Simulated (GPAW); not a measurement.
## Li2O (Fm-3m): ε∞ against the local-field cutoff

The size of the dielectric matrix of Li2O (Fm-3m) is raised step by step, on the same bands.

It takes space group Fm-3m (No. 225, cubic). The conventional cell has a = 4.610 Å, b = 4.610 Å, c = 4.610 Å, α = 90.00°, β = 90.00°, γ = 90.00°. Around O on site a lie 8 Li at 2.00 Å. Li on site c has 4 O at 2.00 Å as nearest neighbours.

Method: GPAW 26.7.0, PBE, RPA, k-mesh 13×13×13, Lorentzian half width 0.15 eV.

Launch of the response step: `OMP_NUM_THREADS=1 python df.py`. The series took 47 s in all, its band step included, on 1 thread of Arm Neoverse V2 (shared host).

| cutoff (eV) | time of the step (s) | ε∞ |
| --- | --- | --- |
| 40 | 4 | 2.6868 |
| 60 | 4 | 2.6805 |
| 100 | 5 | 2.6560 |
| 150 | 6 | ? |

The number of plane waves grows as cutoff^(3/2); a common extrapolation takes the result as linear in its inverse.

Working, on the rows shown:

| x = cutoff^(−3/2) (eV^−3/2) | y = ε∞ |
| --- | --- |
| 0.00395285 | 2.6868 |
| 0.00215166 | 2.6805 |
| 0.001 | 2.656 |

Means: x̄ = 0.0023682, ȳ = 2.6744. Σ(x − x̄)(y − ȳ) = 4.350e-05, Σ(x − x̄)² = 4.430e-06. Slope = 4.350e-05 / 4.430e-06 = 9.82; intercept = ȳ − slope · x̄ = 2.6512. The line misses the rows shown by at most 0.0082.

Q: Fill in the last column of the withheld row.

A: At x = 0.00054433 the line gives y = 2.6565. The run gave 2.6444, so the extrapolation is off by 0.012, 29 % of the range in the table. The law describes these rows poorly: it misses even the rows shown by over a tenth of the range.

Refitted with all rows, the slope is 12.21 and the intercept 2.6436. The line reaches 2.644 at infinite cutoff, 0.0 % from the last run, while the last two runs differ by 0.44 %. ε∞ moves in steps as shells of reciprocal vectors enter, so the limit is good only to about the larger of these. Excitons are left out; PBE gaps are as a rule too small. The values come from a sum over the points of one k-mesh and carry its error, which grows as the direct gap shrinks. This version of GPAW has incomplete matrix elements in the optical limit, which can lower ε − 1 by up to a tenth where first-row anions or d states rule. The local-field cutoff holds few shells of reciprocal vectors for this small cell, so ε∞ can read a few per cent high.
